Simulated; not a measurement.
# Al2Cu (Khatyrkite): convergence and level of theory in optics

Aim: to see which settings the spectrum of Al2Cu (Khatyrkite) depends on, and what each costs.

Main program and level: unnamed code; DFT, PBE, plane-wave PAW, default files, scalar-relativistic, independent-particle optical response without local fields.

### 1. Set-up

It takes space group I4/mcm (No. 140, tetragonal). The conventional cell has a = 6.067 Å, b = 6.067 Å, c = 4.877 Å, α = 90.00°, β = 90.00°, γ = 90.00°. Cu has 2 Cu at 2.44 Å and 8 Al at 2.59 Å nearest. Nearest to Al lie 4 Cu at 2.59 Å and 1 Al at 2.71 Å. Farther neighbours are not listed.

### 2. Spectrum

The spectrum is a sum over vertical transitions between filled and empty bands at the fixed density, so many empty bands are needed.

input.yaml

```yaml
crystal:
  lattice:
    - [-3.0335, 3.0335, 2.4385]
    - [3.0335, -3.0335, 2.4385]
    - [3.0335, 3.0335, -2.4385]
  atoms:
    - { symbol: Cu, position: [0.25, 0.25, 0.0] }
    - { symbol: Cu, position: [0.75, 0.75, 0.0] }
    - { symbol: Al, position: [0.3419, 0.1581, 0.5] }
    - { symbol: Al, position: [0.8419, 0.3419, 0.1838] }
    - { symbol: Al, position: [0.6581, 0.8419, 0.5] }
    - { symbol: Al, position: [0.1581, 0.6581, 0.8162] }
kpoints:
  mp_grid: { grid: [6, 6, 6] }
scf:
  occupations: { method: fermi_dirac, width: 0.05 }
hamiltonian:
  xc: pbe
  pseudopotentials: { kind: paw }
output:
  optics:
    e_range: [0, 20]
    de: 0.05
    sigma: 0.15
    drude_damping: 0.03
    nscf_kmesh: { grid: [6, 6, 6] }
    bands: { spectra_wanted_up_to: 20 }
```

Launch:

```bash
$ dft run input.yaml --threads 4 --pin off --max-ram 8192MiB --backend cpu --events-out ev --progress --plain --runs-dir out
```

Numbers of over 12 decimals in the logs are rounded to 6 here.

What it wrote:

```text
[...]
Crystal: 6 atoms, lattice volume = 89.758 Å³
Basis set: ecut = 420 eV, 1729 PW (Γ)
Bands: 31, of which v1, the nominal top of the filled ones, is band 25 counted from 1 (24 counted from 0)
[...]
Space group: I4/mcm (ITA 140), of the structure as read, at distance tolerance 4.5e-5 Å
k-points: 30 of 216
[...]
SCF 1 converged in 9 iterations: F = -15401.392978 eV  dr2 = 6.59e-12
[...]
SCF converged after 9 iterations
Free energy (F): -15401.392978 eV
[...]
Fermi energy:    10.218409 eV
[...]
(head of the table of spectra)
# intraband_term = drude
# n_periodic_directions = 3
# eps1_interband_at_0(xx yy zz xy xz yz) = 250.410652 250.410652 324.919556 0.000000 0.000000 -0.000000
# eps1_interband_at_0_completed(xx yy zz) = 250.465964 250.465964 324.974535
# k_sum = mesh_cells
# eps2_relative_error = 0.0023
# drude_weight_relative_error = 0.0047
# eps1_interband_at_0_relative_error = 0.0044
# f_sum_interband_n_eff(xx yy zz) = 16.632933 16.632933 15.835065
# f_sum_interband_n_eff_momentum_only(xx yy zz) = 13.448384 13.448384 12.900898
# fermi_ev = 10.296497
# fermi_mp_grid = 6 6 6
# fermi_mp_shift = 0 0 0
# occupation_method = fermi_dirac
# smearing_width_ev = 5e-2
# drude_damping_ev = 3e-2
# drude_plasma_energy_squared_ev2(xx yy zz xy xz yz) = 73.560272 73.560272 86.601535 -0.000000 0.000000 0.000000
# drude_plasma_energy_ev(xx yy zz) = 8.576729 8.576729 9.305995
# f_sum_intraband_n_eff(xx yy zz) = 4.788500 4.788500 5.637438
# f_sum_n_eff(xx yy zz) = 21.421433 21.421433 21.472502 of n_electrons = 50.000000
```

Wall time 53 s (4 threads of AMD EPYC 9R14 (Zen 4), shared host); peak memory 1.5 GiB.

This step gave:

* main peak of the optical conductivity above 1 eV, first axis: 2.063 eV
* centre of weight of the strongest loss peak in the window: 16.40 eV
* Drude plasma energy, first axis: 8.577 eV
* bands summed: 80
* spectra valid up to: 29.54 eV
* program's estimate of the k-sum error in Im epsilon: 0.23 %
* electrons in the f-sum: 21.42

The Im ε has structure finer than the step of the table below, so its rows give means over 1 eV, whole bins alone (the curve runs from 0.3 to 20 eV). Peaks (eV: height): E ∥ x or y 2.0: 48.6; E ∥ z 1.6: 40.4.

Im ε against photon energy; means over each step:

```
photon energy (eV)  E ∥ x or y  E ∥ z
                 1        26.5   31.9
                 2        37.5   23.3
                 3        13.8   11.5
                 4        5.75   6.27
                 5        3.67   3.66
                 6        2.38   2.46
                 7        1.73   1.64
                 8        1.35   1.45
                 9        1.14   1.08
                10       0.935  0.944
                11       0.809  0.815
                12       0.633  0.707
                13       0.529  0.607
                14       0.460  0.483
                15       0.396  0.422
                16       0.346  0.407
                17       0.328  0.330
                18       0.277  0.288
                19       0.223  0.239
```

### 3. Functional LDA

The cell stays as it is, so only the potential changes with the functional.

This step: DFT, LDA, plane-wave PAW, default files, scalar-relativistic, independent-particle optical response without local fields.

input.yaml, as its differences from that of step 2:

```diff
@@ -17,3 +17,3 @@
 hamiltonian:
-  xc: pbe
+  xc: lda
   pseudopotentials: { kind: paw }
```

What it wrote:

```text
[...]
Crystal: 6 atoms, lattice volume = 89.758 Å³
Basis set: ecut = 420 eV, 1729 PW (Γ)
Bands: 31, of which v1, the nominal top of the filled ones, is band 25 counted from 1 (24 counted from 0)
[...]
k-points: 30 of 216
[...]
SCF 1 converged in 10 iterations: F = -15164.024955 eV  dr2 = 1.75e-12
[...]
SCF converged after 10 iterations
Free energy (F): -15164.024955 eV
[...]
Fermi energy:    9.947428 eV
[...]
(head of the table of spectra)
# intraband_term = drude
# n_periodic_directions = 3
[...]
# eps1_interband_at_0_completed(xx yy zz) = 243.890559 243.890559 323.960169
# k_sum = mesh_cells
# eps2_relative_error = 0.0032
# drude_weight_relative_error = 0.0031
# eps1_interband_at_0_relative_error = 0.0141
# f_sum_interband_n_eff(xx yy zz) = 16.449529 16.449529 15.589915
# f_sum_interband_n_eff_momentum_only(xx yy zz) = 13.609659 13.609659 12.684928
# fermi_ev = 10.029715
# fermi_mp_grid = 6 6 6
# fermi_mp_shift = 0 0 0
# occupation_method = fermi_dirac
# smearing_width_ev = 5e-2
# drude_damping_ev = 3e-2
[...]
# drude_plasma_energy_ev(xx yy zz) = 8.680151 8.680151 9.461434
# f_sum_intraband_n_eff(xx yy zz) = 4.904681 4.904681 5.827336
# f_sum_n_eff(xx yy zz) = 21.354210 21.354210 21.417251 of n_electrons = 50.000000
```

It took 28 s on 4 threads; peak memory 1.5 GiB.

Read-outs, printed or worked out from the files:

- main peak of the optical conductivity above 1 eV, first axis: 2.044 eV
- centre of weight of the strongest loss peak in the window: 16.33 eV
- Drude plasma energy, first axis: 8.680 eV
- spectra valid up to: 29.49 eV
- program's estimate of the k-sum error in Im epsilon: 0.32 %
- electrons in the f-sum: 21.35

The runs together, line E ∥ x or y. The Im ε, E ∥ x or y by photon energy; read off at these points:

```
photon energy (eV)  base run  functional LDA
               0.5      61.2            58.4
               1.0      23.1            22.8
               1.5      20.4            20.3
               2.0      48.6            50.0
               2.5      23.2            23.4
               3.0      12.8            12.3
               3.5      8.05            7.74
               4.0      5.39            5.08
               4.5      4.77            4.58
               5.0      3.61            3.50
               5.5      2.81            2.74
               6.0      2.35            2.29
               6.5      2.04            1.99
               7.0      1.72            1.70
               7.5      1.47            1.45
               8.0      1.32            1.30
               8.5      1.30            1.30
               9.0      1.12            1.11
               9.5      1.01            1.00
              10.0     0.932           0.918
              10.5     0.883           0.876
              11.0     0.813           0.805
              11.5     0.734           0.724
              12.0     0.632           0.626
              12.5     0.535           0.525
              13.0     0.546           0.542
              13.5     0.492           0.487
              14.0     0.465           0.463
              14.5     0.426           0.423
              15.0     0.394           0.388
              15.5     0.366           0.360
              16.0     0.340           0.335
              16.5     0.347           0.345
              17.0     0.327           0.324
              17.5     0.307           0.306
              18.0     0.275           0.275
              18.5     0.246           0.245
              19.0     0.226           0.224
              19.5     0.198           0.200
              20.0     0.193           0.195
```

The conductivity's main peak above 1 eV goes from 2.06 to 2.04 eV, the Drude plasma energy along the first axis goes from 8.58 to 8.68 eV and the centre of weight of the strongest loss peak goes from 16.4 to 16.3 eV, in 53 % of the base run's time.

### 4. Functional r2SCAN

The geometry of step 2 again, with the functional and the cutoff changed.

One rung up from the GGA: a meta-GGA.

This step: DFT, r2SCAN, plane-wave PAW, default files, scalar-relativistic, independent-particle optical response without local fields.

input.yaml, as its differences from that of step 3:

```diff
@@ -17,3 +17,3 @@
 hamiltonian:
-  xc: lda
+  xc: r2scan
   pseudopotentials: { kind: paw }
```

Total energies of two functionals don't compare. The cutoff isn't typed and follows the default for these files.

What it wrote:

```text
[...]
Crystal: 6 atoms, lattice volume = 89.758 Å³
Basis set: ecut = 500 eV, 2233 PW (Γ), exchange–correlation on 144×144×144 points (64 copies of the dense FFT grid, shifted against one another)
Bands: 31, of which v1, the nominal top of the filled ones, is band 25 counted from 1 (24 counted from 0)
[...]
k-points: 30 of 216
[...]
SCF 1 converged in 12 iterations: F = -15425.094539 eV  dr2 = 8.24e-14
[...]
SCF converged after 12 iterations
Free energy (F): -15425.094539 eV
[...]
Fermi energy:    10.203619 eV
[...]
(head of the table of spectra)
# intraband_term = drude
# n_periodic_directions = 3
[...]
# eps1_interband_at_0_completed(xx yy zz) = 255.466271 255.466271 310.472828
# k_sum = mesh_cells
# eps2_relative_error = 0.0024
# drude_weight_relative_error = 0.0024
# eps1_interband_at_0_relative_error = 0.0097
# f_sum_interband_n_eff(xx yy zz) = 18.075233 18.075233 17.347553
# f_sum_interband_n_eff_momentum_only(xx yy zz) = 13.105737 13.105737 12.503015
# fermi_ev = 10.255378
# fermi_mp_grid = 6 6 6
# fermi_mp_shift = 0 0 0
# occupation_method = fermi_dirac
# smearing_width_ev = 5e-2
# drude_damping_ev = 3e-2
[...]
# drude_plasma_energy_ev(xx yy zz) = 8.556264 8.556264 9.226056
# f_sum_intraband_n_eff(xx yy zz) = 4.765676 4.765676 5.541002
# f_sum_n_eff(xx yy zz) = 22.840908 22.840908 22.888556 of n_electrons = 50.000000
```

Run time: 41 s. Hardware: 4 threads; peak memory 1.8 GiB; 2.6 min of CPU time.

Numbers from this step:

- main peak of the optical conductivity above 1 eV, first axis: 2.243 eV
- Drude plasma energy, first axis: 8.556 eV
- bands summed: 81
- spectra valid up to: 31.54 eV
- program's estimate of the k-sum error in Im epsilon: 0.24 %
- electrons in the f-sum: 22.84

The runs together, line E ∥ x or y. Table of Im ε, E ∥ x or y by photon energy; read off at these points:

```
photon energy (eV)  base run  functional r2SCAN
              0.50      61.2               70.1
              1.00      23.1               24.7
              1.50      20.4               19.4
              2.00      48.6               40.4
              2.15      44.6               43.3
              2.50      23.2               30.7
              3.00      12.8               15.2
              3.50      8.05               9.87
              4.00      5.39               6.66
              4.50      4.77               5.13
              5.00      3.61               4.24
              5.50      2.81               3.23
              6.00      2.35               2.59
              6.50      2.04               2.21
              7.00      1.72               1.90
              7.50      1.47               1.59
              8.00      1.32               1.37
              8.50      1.30               1.26
              9.00      1.12               1.23
              9.50      1.01               1.08
             10.00     0.932              0.997
             10.50     0.883              0.901
             11.00     0.813              0.866
             11.50     0.734              0.808
             12.00     0.632              0.738
             12.50     0.535              0.676
             13.00     0.546              0.560
             13.50     0.492              0.516
             14.00     0.465              0.508
             14.50     0.426              0.457
             15.00     0.394              0.443
             15.50     0.366              0.406
             16.00     0.340              0.377
             16.50     0.347              0.352
             17.00     0.327              0.331
             17.50     0.307              0.334
             18.00     0.275              0.319
             18.50     0.246              0.296
             19.00     0.226              0.268
             19.50     0.198              0.238
             20.00     0.193              0.219
```

The conductivity's main peak above 1 eV goes from 2.06 to 2.24 eV and the Drude plasma energy along the first axis goes from 8.58 to 8.56 eV, in 78 % of the base run's time.

### 5. Runs side by side

Times are for 4 threads of AMD EPYC 9R14 (Zen 4), shared host. The runs compared:

```
no.                run  main peak of the optical conductivity above 1 eV, first axis (eV)  Drude plasma energy, first axis (eV)  time  memory (GiB)
  1           spectrum                                                              2.063                                 8.577  53 s           1.5
  2     functional LDA                                                              2.044                                 8.680  28 s           1.5
  3  functional r2SCAN                                                              2.243                                 8.556  41 s           1.8
```

### 6. Outcome

* main peak of the optical conductivity above 1 eV, first axis: 2.06 eV
* Drude plasma energy, first axis: 8.58 eV
* centre of weight of the strongest loss peak in the window, first axis: 16.4 eV

What this shows: The Drude plasma energy along the first axis moves most in “functional LDA” (+1 %). It changes by under 1 % in “functional r2SCAN”. Along x the bare Drude plasma energy is 8.6 eV; Re ε first rises through zero at 1.58 eV, far lower, because interband transitions screen the carriers. Im ε is 25 there, so the loss peak at that energy is weak. In the base run ε includes the program's bounded estimate of what the bands above those summed add. The carriers' damping of 0.03 eV is typed, not computed; at 0.8 eV the carriers give 14 % of Im ε along the first axis; the rest comes from the sum over bands, which at low energy also holds close bands and the noise of the mesh. The Fermi-Dirac width of 0.05 eV acts as an electron temperature of 580 K in the carriers' term.

[Logs are printed without paths, hosts, clocks, repeated set-up lines and the standing remarks that a program may print on its own settings, such as how far it seeks lower states.]

[Hosts, paths, dates, database ids (printed as entryN), source tags and the programs' standing remarks are cut or masked in the printed files.]
